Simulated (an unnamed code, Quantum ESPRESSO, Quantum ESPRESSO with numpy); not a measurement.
# WO3: band edges in two programs, part 2 of 4

Wanted: the same band-edge quantities of WO3 from two programs at one cell.

Quantum ESPRESSO 7.5 and the unnamed code; DFT PBEsol, scalar-relativistic, plane waves, PseudoDojo stringent norm-conserving pseudopotentials (the session's first sound run).

So far, gap on the ground-state mesh (eV): step 2 (ground state, Quantum ESPRESSO) 0.598.

## 3. Bands over the whole zone, Quantum ESPRESSO

A mesh of 16×16×16 points at fixed density shows where the extrema lie and feeds the interpolation.

Input file nscf.in:

```
&CONTROL
  verbosity = 'high'
  calculation = 'nscf'
  prefix      = 'x'
  outdir      = './tmp'
  pseudo_dir  = './pseudo'
/
&SYSTEM
  nbnd = 26
  ibrav       = 0
  nat         = 4
  ntyp        = 2
  ecutwfc     = 92.0
  occupations = 'fixed'
/
&ELECTRONS
  diago_full_acc = .true.
  diago_thr_init = 1.0d-9
  conv_thr         = 1.0d-12
  mixing_beta      = 0.7
  electron_maxstep = 100
/
ATOMIC_SPECIES
 W     183.8400  W.upf
 O      15.9990  O.upf
CELL_PARAMETERS angstrom
     3.796187789    0.000000000    0.000000000
     0.000000000    3.796187789    0.000000000
     0.000000000    0.000000000    3.796187789
ATOMIC_POSITIONS crystal
 W      0.000000000   0.000000000   0.000000000
 O      0.000000000   0.000000000   0.500000000
 O      0.000000000   0.500000000   0.000000000
 O      0.500000000   0.000000000   0.000000000
K_POINTS automatic
 16 16 16 0 0 0
```

Launch:

```console
> OMP_NUM_THREADS=1 mpirun -n 4 pw.x -nk 4 -in nscf.in > nscf.out
```

The log of the run:

```text
[banner, memory and clock lines left out]
Program PWSCF v.7.5

     Atomic positions and unit cell read from directory:
     ./tmp/x.save/

     Message from routine setup:
     using ibrav=0 with symmetry is DISCOURAGED, use correct ibrav instead

     G-vector sticks info

     bravais-lattice index     =            0
     lattice parameter (alat)  =       7.1738  a.u.
     unit-cell volume          =     369.1813 (a.u.)^3
     number of atoms/cell      =            4
     number of atomic types    =            2
     number of electrons       =        32.00
     number of Kohn-Sham states=           26
     kinetic-energy cutoff     =      92.0000  Ry
     charge density cutoff     =     368.0000  Ry
     Exchange-correlation= PBESOL
                           (   1   4  10   8   0   0   0)

     celldm(1)=   7.173755  celldm(2)=   0.000000  celldm(3)=   0.000000
     celldm(4)=   0.000000  celldm(5)=   0.000000  celldm(6)=   0.000000

     crystal axes: (cart. coord. in units of alat)
               a(1) = (   1.000000   0.000000   0.000000 )
               a(2) = (   0.000000   1.000000   0.000000 )
               a(3) = (   0.000000   0.000000   1.000000 )

     reciprocal axes: (cart. coord. in units 2 pi/alat)
               b(1) = (  1.000000  0.000000  0.000000 )
               b(2) = (  0.000000  1.000000  0.000000 )
               b(3) = (  0.000000  0.000000  1.000000 )

     PseudoPot. # 1 for W  read from file:
     ./pseudo/W.upf
     Pseudo is Norm-conserving + core correction, Zval = 14.0
     Using radial grid of 1396 points,  8 beta functions with:
                l(1) =   0
                l(2) =   0
                l(3) =   1
                l(4) =   1
                l(5) =   2
                l(6) =   2
                l(7) =   3
                l(8) =   3

     PseudoPot. # 2 for O  read from file:
     ./pseudo/O.upf
     Pseudo is Norm-conserving + core correction, Zval =  6.0
     Using radial grid of  936 points,  5 beta functions with:
                l(1) =   0
                l(2) =   0
                l(3) =   1
                l(4) =   1
                l(5) =   2

     atomic species   valence    mass     pseudopotential
     W                14.00   183.84000     W ( 1.00)
     O                 6.00    15.99900     O ( 1.00)

     48 Sym. Ops., with inversion, found

   Cartesian axes

     site n.     atom                  positions (alat units)
         1        W      tau(   1) = (   0.0000000   0.0000000   0.0000000  )
         2        O      tau(   2) = (   0.0000000   0.0000000   0.5000000  )
         3        O      tau(   3) = (   0.0000000   0.5000000   0.0000000  )
         4        O      tau(   4) = (   0.5000000   0.0000000   0.0000000  )

   Crystallographic axes

     site n.     atom                  positions (cryst. coord.)
         1        W      tau(   1) = (  0.0000000  0.0000000  0.0000000  )
         2        O      tau(   2) = (  0.0000000  0.0000000  0.5000000  )
         3        O      tau(   3) = (  0.0000000  0.5000000  0.0000000  )
         4        O      tau(   4) = (  0.5000000  0.0000000  0.0000000  )

     number of k points=   165
                       cart. coord. in units 2pi/alat
        k(    1) = (   0.0000000   0.0000000   0.0000000), wk =   0.0004883
        k(    2) = (   0.0000000   0.0000000   0.0625000), wk =   0.0029297
        k(    3) = (   0.0000000   0.0000000   0.1250000), wk =   0.0029297
        k(    4) = (   0.0000000   0.0000000   0.1875000), wk =   0.0029297
        k(    5) = (   0.0000000   0.0000000   0.2500000), wk =   0.0029297
        k(    6) = (   0.0000000   0.0000000   0.3125000), wk =   0.0029297
        [...]

                       cryst. coord.
        k(    1) = (   0.0000000   0.0000000   0.0000000), wk =   0.0004883
        k(    2) = (   0.0000000   0.0000000   0.0625000), wk =   0.0029297
        k(    3) = (   0.0000000   0.0000000   0.1250000), wk =   0.0029297
        k(    4) = (   0.0000000   0.0000000   0.1875000), wk =   0.0029297
        k(    5) = (   0.0000000   0.0000000   0.2500000), wk =   0.0029297
        k(    6) = (   0.0000000   0.0000000   0.3125000), wk =   0.0029297
        [...]

     Dense  grid:    43819 G-vectors     FFT dimensions: (  45,  45,  45)

     The potential is recalculated from file :
     ./tmp/x.save/charge-density

     Starting wfcs are   22 randomized atomic wfcs +    4 random wfcs

     Band Structure Calculation
     Davidson diagonalization with overlap

     Computing kpt #:     1  of    42 on this pool

     Computing kpt #:     2  of    42 on this pool

     Computing kpt #:     3  of    42 on this pool

     Computing kpt #:     4  of    42 on this pool

     Computing kpt #:     5  of    42 on this pool

     Computing kpt #:     6  of    42 on this pool

     Computing kpt #:     7  of    42 on this pool

     Computing kpt #:     8  of    42 on this pool

     Computing kpt #:     9  of    42 on this pool

     Computing kpt #:    10  of    42 on this pool

     Computing kpt #:    11  of    42 on this pool

     Computing kpt #:    12  of    42 on this pool

     Computing kpt #:    13  of    42 on this pool

     Computing kpt #:    14  of    42 on this pool

     Computing kpt #:    15  of    42 on this pool

     Computing kpt #:    16  of    42 on this pool

[...]
Computing kpt #:    35  of    42 on this pool

     Computing kpt #:    36  of    42 on this pool

     Computing kpt #:    37  of    42 on this pool

     Computing kpt #:    38  of    42 on this pool

     Computing kpt #:    39  of    42 on this pool

     Computing kpt #:    40  of    42 on this pool

     Computing kpt #:    41  of    42 on this pool

     Computing kpt #:    42  of    42 on this pool

     ethr =  1.00E-09,  avg # of iterations = 32.7

     End of band structure calculation

          k = 0.0000 0.0000 0.0000 (  5449 PWs)   bands (ev):

   -68.7094 -32.9166 -32.9166 -32.9166 -12.3316 -11.5142 -11.5142   2.9129
     2.9129   2.9129   4.8442   4.8442   4.8442   4.9834   4.9834   4.9834
     6.6334   6.6334   6.6334  11.7514  11.7514  12.8222  20.3389  20.3389
    20.4537  22.8465

          k = 0.0000 0.0000 0.0625 (  5482 PWs)   bands (ev):

   -68.7093 -32.9196 -32.9164 -32.9164 -12.3100 -11.5133 -11.4865   2.7892
     2.9064   2.9064   4.6980   4.6980   4.8294   4.8323   4.9511   4.9511
     6.6355   6.8686   6.8686  11.7519  11.9793  12.8951  20.1997  20.4017
    20.4912  22.8340

          k = 0.0000 0.0000 0.1250 (  5502 PWs)   bands (ev):

   -68.7093 -32.9282 -32.9160 -32.9160 -12.2544 -11.5109 -11.3983   2.3998
     2.8846   2.8846   4.3459   4.3459   4.4949   4.7984   4.9421   4.9421
     6.6416   7.3972   7.3972  11.7533  12.5221  13.1369  19.8206  20.5843
    20.6563  22.8005

          k = 0.0000 0.0000 0.1875 (  5494 PWs)   bands (ev):

   -68.7092 -32.9409 -32.9154 -32.9154 -12.1867 -11.5072 -11.2406   1.7574
     2.8404   2.8404   3.9855   3.9855   4.1768   4.7483   4.9429   4.9429
     6.6508   8.0277   8.0277  11.7555  13.0551  13.6408  19.3336  20.8695
    20.9432  22.7573

     [... levels at further points cut ...]
          k =-0.5000-0.5000-0.5000 (  5520 PWs)   bands (ev):

   -68.7077 -32.9868 -32.9868 -32.9868 -10.1611 -10.1611 -10.1611  -1.1673
    -1.1673  -0.6185   0.5750   0.5750   0.5750   6.0350   6.0350   6.0350
    11.6175  11.6175  11.6175  15.1504  18.7406  18.7406  19.8311  19.8311
    19.8311  21.1092

     highest occupied, lowest unoccupied level (ev):     6.0350    6.6334

     XML data file, pseudopotentials, collected wavefunctions
```

This step gave:

- gap on the band mesh: 0.5984 eV

## 4. Effective masses, Quantum ESPRESSO

The curvature is taken from levels at small steps around each extremum, in 13 directions and at two step lengths.

bands.in, as its differences from nscf.in of step 3:

```diff
@@ -2,3 +2,3 @@
   verbosity = 'high'
-  calculation = 'nscf'
+  calculation = 'bands'
   prefix      = 'x'
@@ -34,3 +34,12 @@
  O      0.500000000   0.000000000   0.000000000
-K_POINTS automatic
- 16 16 16 0 0 0
+K_POINTS crystal
+ 106
+   0.000000000  0.000000000  0.000000000 1
+   0.004833456  0.000000000  0.000000000 1
+   0.000000000  0.004833456  0.000000000 1
+   0.000000000  0.000000000  0.004833456 1
+   0.003417770  0.003417770  0.000000000 1
+   0.003417770 -0.003417770  0.000000000 1
+   0.003417770  0.000000000  0.003417770 1
+   0.003417770  0.000000000 -0.003417770 1
+      [... 98 more points cut here ...]
```

Launch:

```console
> OMP_NUM_THREADS=1 mpirun -n 4 pw.x -nk 4 -in bands.in > bands.out
```

The log of the run:

```text
[banner, memory and clock lines left out]
Program PWSCF v.7.5

     Atomic positions and unit cell read from directory:
     ./tmp/x.save/

     Message from routine setup:
     using ibrav=0 with symmetry is DISCOURAGED, use correct ibrav instead

     G-vector sticks info

     bravais-lattice index     =            0
     lattice parameter (alat)  =       7.1738  a.u.
     unit-cell volume          =     369.1813 (a.u.)^3
     number of atoms/cell      =            4
     number of atomic types    =            2
     number of electrons       =        32.00
     number of Kohn-Sham states=           26
     kinetic-energy cutoff     =      92.0000  Ry
     charge density cutoff     =     368.0000  Ry
     Exchange-correlation= PBESOL
                           (   1   4  10   8   0   0   0)

     celldm(1)=   7.173755  celldm(2)=   0.000000  celldm(3)=   0.000000
     celldm(4)=   0.000000  celldm(5)=   0.000000  celldm(6)=   0.000000

     crystal axes: (cart. coord. in units of alat)
               a(1) = (   1.000000   0.000000   0.000000 )
               a(2) = (   0.000000   1.000000   0.000000 )
               a(3) = (   0.000000   0.000000   1.000000 )

     reciprocal axes: (cart. coord. in units 2 pi/alat)
               b(1) = (  1.000000  0.000000  0.000000 )
               b(2) = (  0.000000  1.000000  0.000000 )
               b(3) = (  0.000000  0.000000  1.000000 )

     PseudoPot. # 1 for W  read from file:
     ./pseudo/W.upf
     Pseudo is Norm-conserving + core correction, Zval = 14.0
     Using radial grid of 1396 points,  8 beta functions with:
                l(1) =   0
                l(2) =   0
                l(3) =   1
                l(4) =   1
                l(5) =   2
                l(6) =   2
                l(7) =   3
                l(8) =   3

     PseudoPot. # 2 for O  read from file:
     ./pseudo/O.upf
     Pseudo is Norm-conserving + core correction, Zval =  6.0
     Using radial grid of  936 points,  5 beta functions with:
                l(1) =   0
                l(2) =   0
                l(3) =   1
                l(4) =   1
                l(5) =   2

     atomic species   valence    mass     pseudopotential
     W                14.00   183.84000     W ( 1.00)
     O                 6.00    15.99900     O ( 1.00)

     48 Sym. Ops., with inversion, found

   Cartesian axes

     site n.     atom                  positions (alat units)
         1        W      tau(   1) = (   0.0000000   0.0000000   0.0000000  )
         2        O      tau(   2) = (   0.0000000   0.0000000   0.5000000  )
         3        O      tau(   3) = (   0.0000000   0.5000000   0.0000000  )
         4        O      tau(   4) = (   0.5000000   0.0000000   0.0000000  )

   Crystallographic axes

     site n.     atom                  positions (cryst. coord.)
         1        W      tau(   1) = (  0.0000000  0.0000000  0.0000000  )
         2        O      tau(   2) = (  0.0000000  0.0000000  0.5000000  )
         3        O      tau(   3) = (  0.0000000  0.5000000  0.0000000  )
         4        O      tau(   4) = (  0.5000000  0.0000000  0.0000000  )

     number of k points=   106
                       cart. coord. in units 2pi/alat
        k(    1) = (   0.0000000   0.0000000   0.0000000), wk =   0.0188679
        k(    2) = (   0.0048335   0.0000000   0.0000000), wk =   0.0188679
        k(    3) = (   0.0000000   0.0048335   0.0000000), wk =   0.0188679
        k(    4) = (   0.0000000   0.0000000   0.0048335), wk =   0.0188679
        k(    5) = (   0.0034178   0.0034178   0.0000000), wk =   0.0188679
        k(    6) = (   0.0034178  -0.0034178   0.0000000), wk =   0.0188679
        [...]

                       cryst. coord.
        k(    1) = (   0.0000000   0.0000000   0.0000000), wk =   0.0188679
        k(    2) = (   0.0048335   0.0000000   0.0000000), wk =   0.0188679
        k(    3) = (   0.0000000   0.0048335   0.0000000), wk =   0.0188679
        k(    4) = (   0.0000000   0.0000000   0.0048335), wk =   0.0188679
        k(    5) = (   0.0034178   0.0034178   0.0000000), wk =   0.0188679
        k(    6) = (   0.0034178  -0.0034178   0.0000000), wk =   0.0188679
        [...]

     Dense  grid:    43819 G-vectors     FFT dimensions: (  45,  45,  45)

     The potential is recalculated from file :
     ./tmp/x.save/charge-density

     Starting wfcs are   22 randomized atomic wfcs +    4 random wfcs

     Band Structure Calculation
     Davidson diagonalization with overlap

     Computing kpt #:     1  of    27 on this pool

     Computing kpt #:     2  of    27 on this pool

     Computing kpt #:     3  of    27 on this pool

     Computing kpt #:     4  of    27 on this pool

     Computing kpt #:     5  of    27 on this pool

     Computing kpt #:     6  of    27 on this pool

     Computing kpt #:     7  of    27 on this pool

     Computing kpt #:     8  of    27 on this pool

     Computing kpt #:     9  of    27 on this pool

     Computing kpt #:    10  of    27 on this pool

     Computing kpt #:    11  of    27 on this pool

     Computing kpt #:    12  of    27 on this pool

     Computing kpt #:    13  of    27 on this pool

     Computing kpt #:    14  of    27 on this pool

     Computing kpt #:    15  of    27 on this pool

     Computing kpt #:    16  of    27 on this pool

[...]
Computing kpt #:    20  of    27 on this pool

     Computing kpt #:    21  of    27 on this pool

     Computing kpt #:    22  of    27 on this pool

     Computing kpt #:    23  of    27 on this pool

     Computing kpt #:    24  of    27 on this pool

     Computing kpt #:    25  of    27 on this pool

     Computing kpt #:    26  of    27 on this pool

     Computing kpt #:    27  of    27 on this pool

     ethr =  1.00E-09,  avg # of iterations = 39.0

     End of band structure calculation

          k = 0.0000 0.0000 0.0000 (  5449 PWs)   bands (ev):

   -68.7094 -32.9166 -32.9166 -32.9166 -12.3316 -11.5142 -11.5142   2.9129
     2.9129   2.9129   4.8442   4.8442   4.8442   4.9834   4.9834   4.9834
     6.6334   6.6334   6.6334  11.7514  11.7514  12.8222  20.3389  20.3389
    20.4537  22.8465

          k = 0.0048 0.0000 0.0000 (  5457 PWs)   bands (ev):

   -68.7094 -32.9166 -32.9166 -32.9166 -12.3315 -11.5142 -11.5140   2.9122
     2.9129   2.9129   4.8435   4.8435   4.8441   4.9824   4.9830   4.9830
     6.6334   6.6349   6.6349  11.7514  11.7528  12.8226  20.3382  20.3393
    20.4537  22.8464

          k = 0.0000 0.0048 0.0000 (  5457 PWs)   bands (ev):

   -68.7094 -32.9166 -32.9166 -32.9166 -12.3315 -11.5142 -11.5140   2.9122
     2.9129   2.9129   4.8435   4.8435   4.8441   4.9824   4.9830   4.9830
     6.6334   6.6349   6.6349  11.7514  11.7528  12.8226  20.3382  20.3393
    20.4537  22.8464

          k = 0.0000 0.0000 0.0048 (  5457 PWs)   bands (ev):

   -68.7094 -32.9166 -32.9166 -32.9166 -12.3315 -11.5142 -11.5140   2.9122
     2.9129   2.9129   4.8435   4.8435   4.8441   4.9824   4.9830   4.9830
     6.6334   6.6349   6.6349  11.7514  11.7528  12.8226  20.3382  20.3393
    20.4537  22.8464

     [... levels at further points cut ...]
          k =-0.4721-0.5279-0.5279 (  5532 PWs)   bands (ev):

   -68.7077 -32.9863 -32.9863 -32.9863 -10.1829 -10.1744 -10.1744  -1.1361
    -1.1361  -0.5838   0.5895   0.5931   0.5931   6.0187   6.0187   6.0247
    11.5783  11.5874  11.5874  15.1796  18.6788  18.6788  19.6916  19.8366
    19.8366  21.1614

     XML data file, pseudopotentials, collected wavefunctions
```

Numbers from this step:

```yaml
gap: 0.5984 eV
least_direct_gap_at_the_extrema: 1.65 eV
```

Principal masses from central differences at 0.008 and 0.03 1/Å; none where several bands meet, where no mass tensor could be fitted or where the gap at the point is too small for a parabola; 0.04 and 0.08 1/Å away from Γ, extrapolated to zero step, since the plane-wave count jumps with k. Band extrema:

| band | point | k1 | k2 | k3 | valleys in the zone | degeneracy | E - E_VBM (eV) | direct gap there (eV) | m1 (m_e) | m2 (m_e) | m3 (m_e) | DOS mass of one valley (m_e) | conductivity mass (m_e) | non-parabolicity (1/eV) |
| --- | --- | --- | --- | --- | --- | --- | --- | --- | --- | --- | --- | --- | --- | --- |
| conduction | Γ | 0 | 0 | 0 | 1 | 3 | 0.5984 | 1.65 | - | - | - | - | - | - |
| valence | R | -0.5 | -0.5 | -0.5 | 1 | 3 | 0 | 5.582 | - | - | - | - | - | - |

Cartesian directions of the cell. Directional masses, by row:

| band | point | branch from the edge | offset from the edge (eV) | m along 100 (m_e) | m along 010 (m_e) | m along 001 (m_e) | m along 110 (m_e) | m along 101 (m_e) | m along 011 (m_e) | m along 111 (m_e) |
| --- | --- | --- | --- | --- | --- | --- | --- | --- | --- | --- |
| conduction | Γ | 1 | 0 | 18.8 | 18.8 | 18.8 | 0.352 | 0.352 | 0.352 | 0.265 |
| conduction | Γ | 2 | 0 | 0.156 | 0.156 | 0.156 | 0.274 | 0.274 | 0.274 | 0.219 |
| conduction | Γ | 3 | 0 | 0.156 | 0.156 | 0.156 | 0.156 | 0.156 | 0.156 | 0.219 |
| valence | R | 1 | 0 | - | - | - | 3.12 | 3.12 | 3.12 | 2.36 |
| valence | R | 2 | 0 | 1.14 | 1.14 | 1.14 | 1.76 | 1.76 | 1.76 | 1.49 |
| valence | R | 3 | 0 | 1.14 | 1.14 | 1.14 | 1.14 | 1.14 | 1.14 | 1.49 |

The refined gap is 0.598 eV, within a few meV of the value on the ground-state mesh. The valence top is threefold here, which spin–orbit coupling would split.

## 5. Transport from the interpolated bands, Quantum ESPRESSO

The bands are interpolated by star functions and summed on a fine mesh. With rigid bands and one relaxation time τ, the Seebeck coefficient is free of τ and the conductivities scale with it.

This step: DFT PBEsol, scalar-relativistic, plane waves, PseudoDojo stringent norm-conserving pseudopotentials (Quantum ESPRESSO with numpy post-processing).

Numbers from this step:

- hole density-of-states mass at 300 K: 10.4 m_e, all valleys
- electron density-of-states mass at 300 K: 1.79 m_e, all valleys; rough where light
- gap used: 0.5984 eV

Mean of the diagonal. The Seebeck coefficient by n-type doping:

| n-type doping (cm^-3) | 300 K (μV/K) | 600 K (μV/K) | 900 K (μV/K) |
| --- | --- | --- | --- |
| 1.0e17 | -772 | -442 | -305 |
| 1.0e18 | -574 | -478 | -308 |
| 3.0e18 | -479 | -496 | -314 |
| 1.0e19 | -376 | -443 | -329 |
| 3.0e19 | -284 | -355 | -337 |
| 1.0e20 | - | -254 | -285 |
| 3.0e20 | -106 | -164 | -199 |
| 1.0e21 | -39.6 | -76.3 | -106 |

Mean of the diagonal. Seebeck coefficient against p-type doping:

| p-type doping (cm^-3) | 300 K (μV/K) | 600 K (μV/K) | 900 K (μV/K) |
| --- | --- | --- | --- |
| 1.0e17 | 958 | -431 | -304 |
| 1.0e18 | 768 | -360 | -301 |
| 3.0e18 | 674 | -130 | -293 |
| 1.0e19 | 570 | 384 | -259 |
| 3.0e19 | 475 | 501 | -119 |
| 1.0e20 | 371 | 428 | 246 |
| 3.0e20 | 277 | 336 | 340 |
| 1.0e21 | 174 | 233 | 265 |

The hot, lightly doped rows show conduction by both carriers. Its onset is set by the gap, which a semilocal level does not get right.

Settings: bands on 16×16×16 points, 1115 star functions (5 a point), sums on 96×96×96; no shift of the gap.

(Part 2 of 4 ends here.)

[Launcher and loader lines and one remark on files are left out of these logs.]

[Logs are printed without paths, hosts, clocks, repeated set-up lines and the standing remarks that a program may print on its own settings, such as how far it seeks lower states.]

[Hosts, paths, dates, database ids (printed as entryN), source tags and the programs' standing remarks are cut or masked in the printed files.]
